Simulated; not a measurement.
# Optical response of a layer of MnF2 (model structure)

Aim: how much light one layer of MnF2 (model structure) absorbs, and at which energies. The cell was made here by substitution or stacking, whether or not such a phase is known.

Calculated with an electronic-structure code; DFT, PBE, plane-wave PAW, default files, scalar-relativistic, independent-particle optical response without local fields.

Most raw output is cut from this account.

**1. Set-up**

The cell holds 3 atoms: 1 Mn and 2 F. Its edges and angles: a = 2.816 Å, b = 2.816 Å, c = 28.248 Å, α = 90.0°, β = 90.0°, γ = 60.0°. All Cl replaced by F in a single layer of MnCl2. Vacuum lies along c. The height across the vacuum is the one that the program set for its solve, not the one typed.

**2. Relaxation**

The structure was built or cut out here, so it is relaxed before any spectrum is computed.

This step: DFT, PBE, plane-wave PAW, default files, scalar-relativistic, relaxation.

Contents of input.yaml:

```yaml
crystal:
  lattice:
    - [2.81554519, 0.0, 0.0]
    - [1.40777259, 2.43833366, 0.0]
    - [0.0, 0.0, 18.91166667]
  atoms:
    - { symbol: Mn, position: [0.66666667, 0.66666667, 0.5], spin: 4.0 }
    - { symbol: F, position: [0.0, 0.0, 0.55880158] }
    - { symbol: F, position: [0.33333333, 0.33333333, 0.44119842] }
  periodic: [true, true, false]
magnetization:
  spin_polarized: true
kpoints:
  mp_grid: { grid: [11, 11, 1] }
scf:
  occupations: { method: fermi_dirac, width: 0.05 }
hamiltonian:
  xc: pbe
  pseudopotentials: { kind: paw }
output:
  forces: true
  stress: true
relax:
  f_tol: 0.02
  max_steps: 50
  cell: {}
```

On the command line:

```
$ dft run input.yaml --threads 4 --pin off --max-ram 8192MiB --backend cpu --events-out ev --progress --plain --runs-dir out
```

Wall time 14 s (4 threads of AMD EPYC 9R45, shared host); peak memory 0.73 GiB; 49 s of CPU time.

With the open boundary the program solves in a cell lengthened to 28.2 Å along the normal; volumes below are of that cell.

Step by step:

```
step  energy less that of the first step (eV)  largest force component (eV/Å)  volume (Å³)
   1                                   0.0000                          2.2878       193.93
   2                                  -0.7919                          0.9153       213.36
   3                                  -1.1208                          0.2066       233.65
   4                                  -1.1531                          0.0406       245.15
   5                                  -1.1547                          0.0127       243.82
   6                                  -1.1547                          0.0002       243.85
  7*                                  -1.3585                          0.0062       243.85
   8                                  -1.4389                          0.0047       257.50
   9                                  -1.4496                          0.0133       270.82
 10*                                  -1.4866                          0.0134       270.82
  11                                  -1.4862                          0.0036       272.90
  12                                  -1.4860                          0.0035       273.23
 13*                                  -1.4876                          0.0034       273.23
```

Relaxation steps marked * repeat the geometry before them on a plane-wave basis chosen anew for their cell, so energy and pressure can jump there.

Forces are held to the 12 operations that the run works with; a distortion that breaks them can't arise in this run.

```
cell as run  before  after   change
      a (Å)   2.816  3.342  +18.7 %
      b (Å)   2.816  3.342  +18.7 %
```

The atoms that moved most (Å, along periodic axes as changes of fractional coordinates times the final cell, across vacuum about the mean position):

```
atom     dx     dy      dz  length
  F3  0.000  0.000   0.151   0.151
  F2  0.000  0.000  -0.151   0.151
```

The relaxed structure:

```cif
data_structure
_symmetry_space_group_name_H-M 'P 1'
_symmetry_Int_Tables_number 1
_cell_length_a 3.3420
_cell_length_b 3.3420
_cell_length_c 28.2481
_cell_angle_alpha 90.000
_cell_angle_beta 90.000
_cell_angle_gamma 60.000
_cell_volume 273.23
loop_
_atom_site_label
_atom_site_type_symbol
_atom_site_fract_x
_atom_site_fract_y
_atom_site_fract_z
_atom_site_occupancy
Mn1 Mn 0.66667 0.66667 0.33474 1
F2 F 0.00000 0.00000 0.36877 1
F3 F 0.33333 0.33333 0.30071 1
```

The relaxation ends with a largest force component of 0.0034 eV/Å.

**3. Ground state and bands**

First the ground state: is it a metal or has it a gap?

This step: DFT, PBE, plane-wave PAW, default files, scalar-relativistic, ground state.

The cell differs from the one that the last finished run ended in (c 28.248 → 16.920 Å).

Contents of input.yaml:

```yaml
crystal:
  lattice:
    - [3.3419570908, 3.4e-09, 0.0]
    - [1.6709785424, 2.8942197407, 0.0]
    - [0.0, 0.0, 16.92]
  atoms:
    - { symbol: Mn, position: [0.6666666667, 0.6666666667, 0.5], spin: 4.0 }
    - { symbol: F, position: [0.0, 0.0, 0.5568165905] }
    - { symbol: F, position: [0.3333333333, 0.3333333333, 0.4431834095] }
magnetization:
  spin_polarized: true
kpoints:
  mp_grid: { grid: [9, 9, 1] }
  band_path:
    path:
      - [0.0, 0.0, 0.0]
      - [0.0, -0.5, 0.0]
      - [0.33333333, -0.33333333, 0.0]
      - [0.0, 0.0, 0.0]
    npoints: 20
scf:
  occupations: { method: fermi_dirac, width: 0.05 }
  n_extra_bands: 9
hamiltonian:
  xc: pbe
  pseudopotentials: { kind: paw }
output:
  forces: true
  stress: true
  populations: true
  write_bands: true
```

The job ended after 1.8 s (4 threads; peak memory 0.59 GiB; 6.3 s of CPU time).

This step gave:

| Item | Value |
| --- | --- |
| free energy | -5516.7631 eV |
| Fermi energy | -1.595 eV |
| gap by band count | 2.322 eV |
| magnetization | 5.000 μB |
| absolute magnetization | 5.001 μB |
| site moments | 4.226, 0.1029, 0.1029 μB |
| electrons | 29 |
| symmetry operations | 12 |
| gap on the k-mesh | 2.322 eV |
| gap on the path | 2.322 eV |

There is a gap, 2.32 eV on the path, so no carriers' term is needed.

Both spins together. The electronic bands at the labelled points (eV, zero at the Fermi level; v1 is the highest filled band, c1 the lowest empty one):

```
  point     v4     v3     v2     v1    c1    c2    c3    c4
      Γ  -3.04  -2.52  -1.18  -1.18  1.15  1.40  1.40  1.42
halfway  -2.80  -2.66  -1.70  -1.31  1.31  1.60  1.66  2.30
      M  -2.80  -2.73  -1.91  -1.35  1.24  1.54  1.87  2.23
halfway  -2.70  -2.69  -1.89  -1.52  1.34  1.54  1.79  2.27
      K  -2.64  -2.64  -1.77  -1.77  1.39  1.66  1.66  2.38
halfway  -2.78  -2.72  -1.73  -1.43  1.40  1.50  1.71  2.33
      Γ  -3.04  -2.52  -1.18  -1.18  1.15  1.40  1.40  1.42
```

**4. Spectrum**

The spectrum is a sum over vertical transitions between filled and empty bands at the fixed density, so many empty bands are needed.

This step: DFT, PBE, plane-wave PAW, default files, scalar-relativistic, independent-particle optical response without local fields.

input.yaml, the sections that differ from step 3:

```yaml
kpoints:
  mp_grid: { grid: [9, 9, 1] }
scf:
  occupations: { method: gaussian, width: 0.02 }
output:
  optics:
    e_range: [0, 12]
    de: 0.05
    sigma: 0.15
    nscf_kmesh: { grid: [18, 18, 1] }
    bands: { spectra_wanted_up_to: 12 }
# crystal, magnetization, hamiltonian: as in step 3
```

The job ended after 11 s (4 threads; peak memory 1.1 GiB).

Numbers from this step:

- static polarisability along x: 0.5855 Å
- onset (0.5 % absorbance, or the direct gap if higher): 4.681 eV
- strongest absorbance peak: 8.272 eV
- peak absorbance: 7.964 %
- least direct gap on the mesh: 2.322 eV
- bands summed: 39
- spectra valid up to: 16.59 eV
- program's estimate of the k-sum error in Im epsilon: 0.7 %
- electrons in the f-sum: 7.876

The absorbance of the free sheet, E ∥ x or y has structure finer than the step of the table below, so its rows give means over 0.5 eV, whole bins alone (the curve runs from 0 to 12 eV). Peaks (eV: height): 8.25: 7.93, 9.05: 6.80.

Absorbance of the free sheet, E ∥ x or y against photon energy; means over each step:

photon energy (eV), absorbance of the free sheet, E ∥ x or y (%) and a bar:
```
      2.0       0.00 
      2.5       0.02 
      3.0       0.06 
      3.5       0.09 
      4.0       0.14 #
      4.5       0.32 ##
      5.0       0.50 ###
      5.5       0.42 ##
      6.0       0.37 ##
      6.5       1.26 ######
      7.0       4.05 ####################
      7.5       4.80 ########################
      8.0       5.98 ##############################
      8.5       5.72 #############################
      9.0       5.20 ##########################
      9.5       2.33 ############
     10.0       2.24 ###########
     10.5       2.44 ############
     11.0       2.68 #############
     11.5       2.82 ##############
```

The Im polarisability per area, E ∥ x or y has structure finer than the step of the table below, so its rows give means over 0.5 eV, whole bins alone (the curve runs from 0 to 12 eV). Peaks (eV: height): 8.25: 1.64, 9.05: 1.27.

The Im polarisability per area, E ∥ x or y by photon energy; means over each step:

```
photon energy (eV)  Im polarisability per area, E ∥ x or y (Å)
               1.5                                           0
               2.0                                      1.8e-4
               2.5                                      0.0139
               3.0                                      0.0336
               3.5                                      0.0425
               4.0                                      0.0538
               4.5                                       0.109
               5.0                                       0.159
               5.5                                       0.120
               6.0                                      0.0982
               6.5                                       0.305
               7.0                                       0.948
               7.5                                        1.06
               8.0                                        1.25
               8.5                                        1.13
               9.0                                       0.960
               9.5                                       0.396
              10.0                                       0.360
              10.5                                       0.374
              11.0                                       0.393
              11.5                                       0.396
```

Table of Re polarisability per area, E ∥ x or y by photon energy:

photon energy (eV), Re polarisability per area, E ∥ x or y (Å) and a bar from the least value:
```
      0.0       0.59 ################
      0.5       0.59 ################
      1.0       0.59 ################
      1.5       0.60 ################
      2.0       0.62 #################
      2.5       0.65 #################
      3.0       0.67 ##################
      3.5       0.69 ##################
      4.0       0.72 ###################
      4.5       0.81 ####################
      5.0       0.75 ###################
      5.5       0.79 ####################
      6.0       0.94 ######################
      6.5       1.34 ##############################
      7.0       1.03 ########################
      7.5       0.70 ##################
      8.0       0.76 ###################
      8.5      -0.28 
      9.0       0.10 #######
      9.5      -0.20 ##
     10.0       0.05 ######
     10.5       0.09 #######
     11.0       0.17 ########
     11.5       0.12 #######
     12.0       0.16 ########
```

**5. Results**

| Item | Value |
| --- | --- |
| gap on the path | 2.32 eV |
| static polarisability along x | 0.585 Å |
| onset (0.5 % absorbance, or the direct gap if higher) | 4.68 eV |
| strongest absorbance peak | 8.27 eV |
| peak absorbance | 7.96 % |

At this level (PBE, independent particles) the MnF2 sheet has a static in-plane polarisability of 0.59 Å and absorbs 0.0 % of green light at normal incidence. The absorbance passes 0.5 % only at 4.68 eV, 2.36 eV above the least direct gap: the lowest transitions are weak or forbidden for this polarisation, or few states take part. In the base run the highest peak of the absorbance is 8.0 % of normally incident light, at 8.27 eV (E ∥ x, up to 12 eV). Excitons and phonon-assisted transitions are missing, and so are local fields; PBE gaps are as a rule too small, which pulls the onset down and the polarisability up. In the base run ε includes the program's bounded estimate of what the bands above those summed add. The magnetic state comes from one start and need not be the lowest. In the base run the cell is 16.9 Å high, and the in-plane polarisability is (ε − 1) times that height over 4π; a run in another cell uses its own height.

[Logs are printed without paths, hosts, clocks, repeated set-up lines and the standing remarks that a program may print on its own settings, such as how far it seeks lower states.]

[Hosts, paths, dates, database ids (printed as entryN), source tags and the programs' standing remarks are cut or masked in the printed files.]
